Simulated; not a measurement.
# Y2Ti2S2O5 (I4/mmm): a sound gap and some common mistakes, part 2 of 2

How do typical input mistakes show in the output? The test case is Y2Ti2S2O5 (I4/mmm).

DFT, r2SCAN, plane waves, PAW; PAW set soft_1.

So far. Step 2 (The sound run: r2SCAN bands): The gap is direct, at Γ.

## (5) Faulty input 3

Input file input.yaml:

```yaml
crystal:
  lattice:
    - [-1.898002, 1.898002, 11.54533]
    - [1.898002, -1.898002, 11.54533]
    - [1.898002, 1.898002, -11.54533]
  atoms:
    - { symbol: "Y", position: [0.666698, 0.666698, 0.0] }
    - { symbol: "Y", position: [0.333302, 0.333302, 0.0] }
    - { symbol: Ti, position: [0.921493, 0.921493, 0.0] }
    - { symbol: Ti, position: [0.078507, 0.078507, 0.0] }
    - { symbol: S, position: [0.794752, 0.794752, 0.0] }
    - { symbol: S, position: [0.205248, 0.205248, 0.0] }
    - { symbol: O, position: [0.0, 0.0, 0.0] }
    - { symbol: O, position: [0.900805, 0.400805, 0.5] }
    - { symbol: O, position: [0.599195, 0.099195, 0.5] }
    - { symbol: O, position: [0.400805, 0.900805, 0.5] }
    - { symbol: O, position: [0.099195, 0.599195, 0.5] }
kpoints:
  mp_grid: { grid: [8, 8, 8] }
  band_path:
    path:
      - [0.0, 0.0, 0.0]
      - [0.0, 0.0, 0.5]
      - [0.25, 0.25, 0.25]
      - [0.0, 0.5, 0.0]
      - [0.5, 0.5, -0.5]
      - [0.25675648, 0.74324352, -0.25675648]
      - [-0.25675648, 0.25675648, 0.25675648]
      - [-0.01351296, 0.01351296, 0.5]
    npoints: 1
hamiltonian:
  xc: r2scan
  pseudopotentials: { kind: paw, paw: { folder: soft_1 } }
scf:
  occupations: { method: fermi_dirac, width: 0.05 }
  n_extra_bands: 7
  max_iter: 60
output:
  eigenvalues: true
  forces: true
  stress: true
total_charge: 1
```

The run is started by

```sh
$ dft run input.yaml --threads 3 --pin off --max-ram 92160MiB --backend cuda --events-out ev --progress --plain --runs-dir out --devices 1 --max-vram 13GiB
```

Numbers of over 12 decimals in the logs are rounded to 6 here.

What it wrote:

```text
[...]
GPUs: using 1 of 1 available (devices: 1).
[...]
GPU FFT provider: cuFFT
GPU libraries: cuBLAS 13.8.2, cuFFT 12.4.0, cuSOLVER 12.3.4
Crystal: 11 atoms, lattice volume = 166.364 Å³
Basis set: ecut = 500 eV, 4231 PW (Γ), FFT grids on a1+a3, a2+a3, a3, exchange–correlation on 120×120×360 points (64 copies of the dense FFT grid, shifted against one another)
Bands: 51, of which v1, the nominal top of the filled ones, is band 44 counted from 1 (43 counted from 0)
Symmetry: 16 space group operations
[...]
k-points: 59 of 512
[...]
GPU buffer pool allocated for 81000 grid points (all kernels)
[...]
SCF iter   1: F=—  HF=-17412.778597 eV  |F-HF|=—  |Δ(HF+E_count)|=         —  Δρ=4.64e-2  dr2=6.13e0  dr2_τ=5.20e-1  ethr=3.10e-3  ⟨swp⟩=7.1  Hψ=11760  notcnv=0
[...]
SCF iter  10: F=-17412.716127 eV  HF=-17412.716127 eV  |F-HF|=2.14e-8  |Δ(HF+E_count)|=   2.70e-7  Δρ=5.84e-6  dr2=3.73e-8  dr2_τ=5.43e-9  ethr=1.15e-10  ⟨swp⟩=15.2  Hψ=15165  notcnv=0
SCF 1 converged in 10 iterations: F = -17412.716127 eV  dr2 = 3.73e-8
[...]
NSCF: frozen V_eff on 8 k-points
SCF converged after 10 iterations
Free energy (F): -17412.716127 eV
[...]
Internal energy: -17412.690630 eV  (E = F + TS)
E sigma→0 (E₀):  -17412.703378 eV
Entropy (-TS):   -0.025497 eV (-2.318 meV/atom)
Fermi energy:    7.217516 eV
[...]
--- Forces (eV/Å), atoms counted from 1 ---
  atom   1  Y      0.00000000    -0.00000000    -1.58514932
  atom   2  Y      0.00000000    -0.00000000     1.58514932
  atom   3  Ti     0.00000000     0.00000000     1.89441386
  atom   4  Ti     0.00000000     0.00000000    -1.89441386
  atom   5  S      0.00000000     0.00000000    -0.45432533
  atom   6  S      0.00000000     0.00000000     0.45432533
  atom   7  O      0.00000000     0.00000000     0.00000000
  atom   8  O     -0.00000000     0.00000000    -0.93616072
  atom   9  O      0.00000000     0.00000000     0.93616072
  atom  10  O      0.00000000    -0.00000000    -0.93616072
  atom  11  O      0.00000000     0.00000000     0.93616072
  max |Σ_I F_I| component: 5.55e-16 eV/Å
--- Stress (GPa, compression-positive) ---
        0.740079       0.000000      -0.000000
        0.000000       0.740079       0.000000
       -0.000000       0.000000      -1.384895
  P = ⅓ Tr σ = 0.0318 GPa (0.318 kbar)
--- Band table (eV; the first three rows and the last of 59) ---
  k-point 0: bands = [... 40 lower, 6.6112, 7.3950, 7.5592, 7.5592, 9.9056, 9.9284, 10.8999, 11.1363, ... 3 higher]
  k-point 1: bands = [... 40 lower, 6.4748, 6.9190, 7.3040, 7.5244, 10.3354, 10.3392, 10.6904, 10.9353, ... 3 higher]
  k-point 2: bands = [... 40 lower, 6.4538, 6.7822, 6.9719, 7.0541, 10.4170, 10.6209, 11.0151, 11.1237, ... 3 higher]
  k-point 58: bands = [... 40 lower, 6.7109, 7.3352, 7.5526, 7.5526, 9.9084, 9.9255, 10.8838, 11.1411, ... 3 higher]
```

Run time: 16 s. Hardware: 1 × NVIDIA H100 80GB HBM3 (shared by 6 runs) with 3 threads of AMD EPYC 7R13 (Zen 3), shared host; peak memory 1.2 GiB; 12 s of CPU time.

It printed:

```
Fermi energy : 7.218 eV
pressure     : 0.03175 GPa
```

Question: What is wrong here?

The run ended normally, though the input holds a fault or crude settings.

The fault: a charged cell. The added or removed charge fills or empties states, and the cell is no longer the neutral crystal; it is another system.

## (6) Faulty input 4

input.yaml, the sections that differ from step 5:

```yaml
kpoints:
  mp_grid: { grid: [3, 3, 3] }
scf:
  occupations: { method: fermi_dirac, width: 0.02 }
  n_extra_bands: 7
# crystal, hamiltonian, output: as in step 5
# total_charge: removed
```

What it wrote:

```text
[...]
GPUs: using 1 of 1 available (devices: 1).
[...]
GPU FFT provider: cuFFT
GPU libraries: cuBLAS 13.8.2, cuFFT 12.4.0, cuSOLVER 12.3.4
Crystal: 11 atoms, lattice volume = 166.364 Å³
Basis set: ecut = 500 eV, 4231 PW (Γ), FFT grids on a1+a3, a2+a3, a3, exchange–correlation on 120×120×360 points (64 copies of the dense FFT grid, shifted against one another)
Bands: 51, of which v1, the nominal top of the filled ones, is band 44 counted from 1 (43 counted from 0)
Symmetry: 16 space group operations
[...]
k-points: 6 of 27
[...]
GPU buffer pool allocated for 81000 grid points (all kernels)
[...]
SCF iter   1: F=—  HF=-17405.976909 eV  |F-HF|=—  |Δ(HF+E_count)|=         —  Δρ=4.91e-2  dr2=1.18e1  dr2_τ=5.31e-1  ethr=3.10e-3  ⟨swp⟩=8.5  Hψ=1272  notcnv=0
[...]
SCF iter  11: F=-17404.958818 eV  HF=-17404.958818 eV  |F-HF|=1.47e-8  |Δ(HF+E_count)|=   4.97e-7  Δρ=2.67e-6  dr2=1.26e-8  dr2_τ=2.27e-9  ethr=1.14e-10  ⟨swp⟩=17.3  Hψ=1623  notcnv=0
SCF 1 converged in 11 iterations: F = -17404.958818 eV  dr2 = 1.26e-8
[...]
SCF converged after 11 iterations
Free energy (F): -17404.958818 eV
[...]
Internal energy: -17404.958818 eV  (E = F + TS)
E sigma→0 (E₀):  -17404.958818 eV
Fermi energy:    8.970913 eV
[...]
--- Forces (eV/Å), atoms counted from 1 ---
  atom   1  Y     -0.00000000     0.00000000    -0.19645824
  atom   2  Y     -0.00000000    -0.00000000     0.19645824
  atom   3  Ti     0.00000000     0.00000000     0.10298146
  atom   4  Ti     0.00000000    -0.00000000    -0.10298146
  atom   5  S      0.00000000     0.00000000     0.15435689
  atom   6  S      0.00000000    -0.00000000    -0.15435689
  atom   7  O      0.00000000     0.00000000     0.00000000
  atom   8  O      0.00000000     0.00000000    -0.02735999
  atom   9  O      0.00000000    -0.00000000     0.02735999
  atom  10  O      0.00000000    -0.00000000    -0.02735999
  atom  11  O      0.00000000     0.00000000     0.02735999
  max |Σ_I F_I| component: 4.86e-17 eV/Å
--- Stress (GPa, compression-positive) ---
       -2.962358       0.000000       0.000000
        0.000000      -2.962358       0.000000
        0.000000       0.000000      -3.391602
  P = ⅓ Tr σ = -3.1054 GPa (-31.054 kbar)
--- Band table (eV; the first three rows and the last of 6) ---
  k-point 0: bands = [... 40 lower, 7.0869, 8.1024, 8.3830, 8.3830, 9.5500, 9.5738, 10.7625, 10.7625, ... 3 higher]
  k-point 1: bands = [... 40 lower, 6.7626, 7.1373, 7.1855, 7.4438, 10.1772, 10.2761, 10.8788, 11.1026, ... 3 higher]
  k-point 2: bands = [... 40 lower, 6.9022, 7.4030, 7.4866, 7.9064, 10.1775, 10.6157, 10.6372, 10.8032, ... 3 higher]
  k-point 5: bands = [... 40 lower, 6.9066, 7.4009, 7.4145, 7.8280, 10.1700, 10.6086, 10.6456, 10.8043, ... 3 higher]
```

The job ended after 8.5 s (1 × NVIDIA H100 80GB HBM3 (shared by 6 runs) with 3 threads; peak memory 0.99 GiB; 4.3 s of CPU time).

It printed:

```
Fermi energy     : 8.971 eV
pressure         : -3.105 GPa
gap              : 1.167 eV
least direct gap : 1.167 eV
```

**Question.** What is wrong here?

The run ended normally, though the input holds a fault or crude settings.

The fault: gap read off a coarse mesh, no band path. The gap is then the least over a few points, which may miss the edges; the density is rough too. The gap by band count reads 1.17 eV against 1.16 eV.

## (7) What came out

```json
{
  "sound run": "gap 1.16 eV",
  "gap read at the zone centre alone": "converged, gap 0.08 eV",
  "lattice typed in bohr": "not converged",
  "a charged cell": "converged",
  "gap read off a coarse mesh, no band path": "converged, gap 1.17 eV"
}
```

**Reading.** 2 of the 4 faulty inputs ran to the end and printed a gap: a normal exit is no proof of a sound input, and warnings, forces and pressure in the log are worth a look. One did no harm to the gap here: gap read off a coarse mesh, no band path.

[Paths, hosts, dates, memory and timing lines, banners, echoed tables and standing remarks are left out of the program output.]

[Logs are printed without paths, hosts, clocks, repeated set-up lines and the standing remarks that a program may print on its own settings, such as how far it seeks lower states.]

[Runs of the session that timed out or met a known fault of the program may be left out.]

[Cells called generated may have been cut or substituted from an entry of the Crystallography Open Database or the Materials Project.]

[Hosts, paths, dates, database ids (printed as entryN), source tags and the programs' standing remarks are cut or masked in the printed files.]
